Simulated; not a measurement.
# Diffuse surface scattering and the resistivity of a 9.2 nm epitaxial Mo(011) film

## Problem

Molybdenum is considered for the narrowest wires in integrated circuits, where surfaces can add as much to the resistivity as phonons do. The quantity by which metals are ranked for this purpose is the product ρ₀λ of bulk resistivity and mean free path: the smaller it is, the less a metal should suffer from being made thin. A single-crystal film tests this without grain boundaries.

An epitaxial Mo(011) film was measured in vacuum at 295 K, and a much thicker layer of the same study serves as the bulk reference. The product ρ₀λ is computed from the Fermi surface by density-functional theory; the starting structure was taken from the Crystallography Open Database.

| quantity | symbol | value | unit | origin |
| --- | --- | --- | --- | --- |
| product ρ₀λ of Mo, from the Fermi surface (constant mean free path) | ρ_0λ | 6.124 | 10⁻¹⁶ Ω m² | computed [1] |
| meshes of the full calculation: k mesh of the density; phonon wavevectors solved; fine mesh of the Fermi-surface sums (the scattering mesh) | meshes | 18×18×18; 6×6×6; 24×24×24 | – | computed [1] |
| thickness | d | 9.2 | nm | as stated for the sample |
| resistivity of the thickest layer of the same study: in-plane resistivity of thickest Mo(011) layer, near bulk limit | ρ_400 | 5.31 | µΩ cm | measured [2] |
| its thickness | d_t | 400 | nm | as stated for the sample |
| measured resistivity (used only for the inverse question): in-plane, Mo(011) layer, d = 9.2 nm, in situ | ρ_exp | 8.24 | µΩ cm | measured [3] |

[1] Computed: unnamed code, DFT PBE, scalar-relativistic, plane waves, PAW.

[2] Measured: "Anisotropic Resistivity Size Effect in Epitaxial Mo(001) and Mo(011) Layers" (2023, PubMed Central 10052566); 295 K; in situ linear four-point probe; 400 nm epitaxial sputtered layer on sapphire, before air exposure; 400 nm epitaxial film, close to bulk limit.

[3] Measured: "Anisotropic Resistivity Size Effect in Epitaxial Mo(001) and Mo(011) Layers" (2023, PubMed Central 10052566); 295 K; linear four-point probe in vacuum; epitaxial sputtered layer, 9.2 nm; very thin 9.2 nm film; resistivity strongly raised by surface scattering, not bulk value.

1. Show why ρ₀λ is a property of the Fermi surface alone, and derive the conductivity of a film whose faces scatter diffusely, with its limit for thick films.
2. Find the bulk resistivity, the mean free path and the reduced thickness κ = d/λ.
3. Calculate the film's resistivity from the thick-film formula and from the full integral.
4. Find the product ρ₀λ that the measurement implies if the faces are fully diffuse, and decide how much of the excess resistivity surface scattering explains.

## Solution

### The product ρ₀λ

In the relaxation-time approximation a cubic metal has the conductivity

σ₀ = (e²/4π³ħ) ∫ (vₓ²τ/v) dS,

taken over the Fermi surface. Let the mean free path λ = vτ be the same everywhere on it. This is a simplification: in the computed metal at room temperature the free paths differ several-fold from state to state. Cubic symmetry makes the average of vₓ²/v² equal to 1/3, so that

1/(ρ₀λ) = σ₀/λ = e²S/(12π³ħ),

where S is the total area of the Fermi surface. With a single λ the scattering rate has dropped out, and with it the temperature.

### Electrons between two diffuse walls

The film fills 0 < z < d and the field E points along x. With f = f₀ + g, the linearised Boltzmann equation is

v_z ∂g/∂z + g/τ = eEvₓ ∂f₀/∂ε.

Far from any wall its solution is g_b = eEτvₓ ∂f₀/∂ε. A diffuse wall sends electrons back without drift, so g = 0 for those leaving z = 0. With u = |v_z|/v,

g = g_b [1 − exp(−z/(λu))].

Since z/u is the path travelled from the wall, the drift recovers as 1 − exp(−path/λ). Electrons leaving the other face obey the same law with d − z in place of z. The mean over the thickness is

(1/d) ∫₀ᵈ [1 − exp(−z/(λu))] dz = 1 − (u/κ)(1 − e^(−κ/u)).

Now the Fermi surface is taken to be a sphere. The current carries the weight vₓ², which after averaging around the z axis is proportional to 1 − u². As ∫₀¹(1 − u²)du = 2/3,

σ/σ₀ = 1 − (3/2κ) I,

I = ∫₀¹ (u − u³)(1 − e^(−κ/u)) du.

For κ ≫ 1 the exponential vanishes and I = 1/2 − 1/4 = 1/4. Expanding the inverse to first order then gives

ρ ≈ ρ₀ + (3/8)ρ₀λ/d.

In this limit the surface term doesn't depend on temperature. If a fraction p of the electrons is reflected specularly, those arriving at the wall of a thick film carry the full g_b and keep the part p of it. The lost drift, and so the surface term, is multiplied by 1 − p.

### Bulk resistivity and mean free path

The 400 nm layer has a small surface term of its own, which is subtracted. With 1 Ω m = 10⁸ µΩ cm,

ρ₀ = ρ₄₀₀ − (3/8)ρ₀λ/d_t

ρ₀ = 5.31 − 0.375 × 6.124×10⁻¹⁶/(400×10⁻⁹) × 10⁸ = 5.25 µΩ cm.

The mean free path follows from the computed product:

λ = 6.124×10⁻¹⁶ Ω m²/(5.25×10⁻⁸ Ω m) = 11.7×10⁻⁹ m = 11.7 nm

κ = d/λ = 9.2/11.7 = 0.786.

The reference layer is more than thirty mean free paths thick, so the thick-film correction was justified there. The thin film is thinner than one mean free path.

### Resistivity of the thin film

The thick-film formula, used outside its range, gives

ρ_thick = ρ₀[1 + 3/(8κ)] = 5.25 × [1 + 3/(8 × 0.786)] = 7.75 µΩ cm.

The full result needs the integral I at κ = 0.786. Its integrand is smooth:

integrand of the Fuchs-Sondheimer integral (pure mathematics):

| u | (u − u³)(1 − e^(−κ/u)) |
| --- | --- |
| 0 | 0 |
| 0.100 | 0.0990 |
| 0.200 | 0.188 |
| 0.300 | 0.253 |
| 0.400 | 0.289 |
| 0.500 | 0.297 |
| 0.600 | 0.280 |
| 0.700 | 0.241 |
| 0.800 | 0.180 |
| 0.900 | 0.0996 |
| 1.00 | 0 |

With fₙ the value at u = n/10, Simpson's rule reads

I ≈ (0.1/3)[f₀ + 4(f₁ + f₃ + f₅ + f₇ + f₉) + 2(f₂ + f₄ + f₆ + f₈) + f₁₀]

and gives 0.194. A fine trapezoid rule gives I = 0.19448, and hence

ρ_FS = ρ₀/[1 − 3I/(2κ)] = 5.25/[1 − 3 × 0.19448/(2 × 0.786)] = 8.35 µΩ cm.

### The product implied by the measurement

The measured ratio is ρ_exp/ρ₀ = 8.24/5.25 = 1.57. The calculated ratio 1/[1 − 3I(κ)/(2κ)] falls as κ grows, and at κ = 0.786 it is slightly too high. Bisection between 0.786 and 1, with I evaluated afresh at each trial value, leads to κ_eff = 0.814. Then

(ρ₀λ)_eff = ρ₀d/κ_eff = 5.25×10⁻⁸ × 9.2×10⁻⁹/0.814 = 5.93×10⁻¹⁶ Ω m².

This value assumes p = 0, a spherical Fermi surface and a single mean free path. It can't be read as ρ₀λ(1 − p), because in so thin a film electrons reach the second wall before they have regained their full drift.

### Comparison with experiment

| quantity | estimate | reference | unit | estimate less reference |
| --- | --- | --- | --- | --- |
| resistivity, thick-film formula | 7.75 | 8.24 (a) | µΩ cm | −0.49 (−5.9 %) |
| resistivity with diffuse surface scattering alone | 8.35 | 8.24 (a) | µΩ cm | +0.11 (+1.3 %) |

(a) Measured: "Anisotropic Resistivity Size Effect in Epitaxial Mo(001) and Mo(011) Layers" (2023, PubMed Central 10052566); 295 K; linear four-point probe in vacuum; epitaxial sputtered layer, 9.2 nm; very thin 9.2 nm film; resistivity strongly raised by surface scattering, not bulk value; stated uncertainty 1.5 %.

The spherical model with fully diffuse faces reproduces the measured excess within the stated uncertainty: the model gives 8.35 − 5.25 = 3.10 µΩ cm, the measurement 8.24 − 5.25 = 2.99 µΩ cm. Surface scattering is thus large enough to account for the excess, but what share it really has can't be decided from this one film. The stated 1.5 % on the film's resistivity is about 0.12 µΩ cm, which carries over to about 0.2×10⁻¹⁶ Ω m² in the effective product. Within the same model the computed and the effective product therefore agree as well. Errors of the thickness and of the bulk reference aren't counted in this. The surface term goes nearly as 1/d, so each per cent of error in the thickness shifts it by about 0.01 × 3.10 = 0.03 µΩ cm. The computed product has no error bar either: its run warned that the eigensolver had not converged, and the phonon-limited resistivity of that run, which isn't used here, was not converged in the mesh.

The thick-film formula misses the measurement by more than the stated uncertainty. It also lies 8.35 − 7.75 = 0.60 µΩ cm below the full integral of the same model, because the expansion fails at this thickness. It fails mildly only because two errors oppose each other. Dropping the exponential overstates the loss of current, and by itself would nearly double ρ₀; expanding the inverse to first order more than takes this back.

The agreement doesn't prove that the faces are fully diffuse. Fully diffuse faces give the largest surface term the model allows for a smooth film, but roughness, uneven thickness or more point defects than in the 400 nm layer could make up for some specular reflection.

Nor does it confirm the spherical Fermi surface. As the title of the experimental study says, the size effect differs between Mo(001) and Mo(011) layers. A sphere gives both orientations the same surface term, so with equally diffuse faces the model can't match both. The run that supplied ρ₀λ also treated films with diffuse walls, with the real bands and their unequal free paths. For faces normal to a cube axis it gives a larger surface term than the sphere does with the same bulk values, though these film sums are too rough to fix the difference. Films with (011) faces were not among them. If the real surface term for (011) is smaller than the sphere's, part of the excess has another cause; if it is larger, there is room for specular reflection. The agreement found here should not be carried over to other orientations.

### Rule of thumb

For a first estimate of a smooth single-crystal film with diffuse faces, add (3/8)ρ₀λ/d to the bulk resistivity. At a thickness of about 0.8λ this still captures some four fifths of the surface term of the full integral. For thinner films the integral is needed; grain boundaries and strong roughness come on top. Both the factor 3/8 and the integral belong to a spherical Fermi surface with a single mean free path, so neither can tell how the surface term of a real metal changes with the orientation of the film.

Measured cost of this study's runs, whether or not they are used above (PBE, Mo, 1 atom, cutoff 420 eV), all on 4 threads of Arm Neoverse V1, shared host:

| run | k-mesh | q-mesh | dense mesh | wall time |
| --- | --- | --- | --- | --- |
| cell relaxation | 14×14×14 | – | – | 2.1 s |
| DFPT phonons and electron-phonon coupling | 18×18×18 | 6×6×6 | 24×24×24 | 16 min |
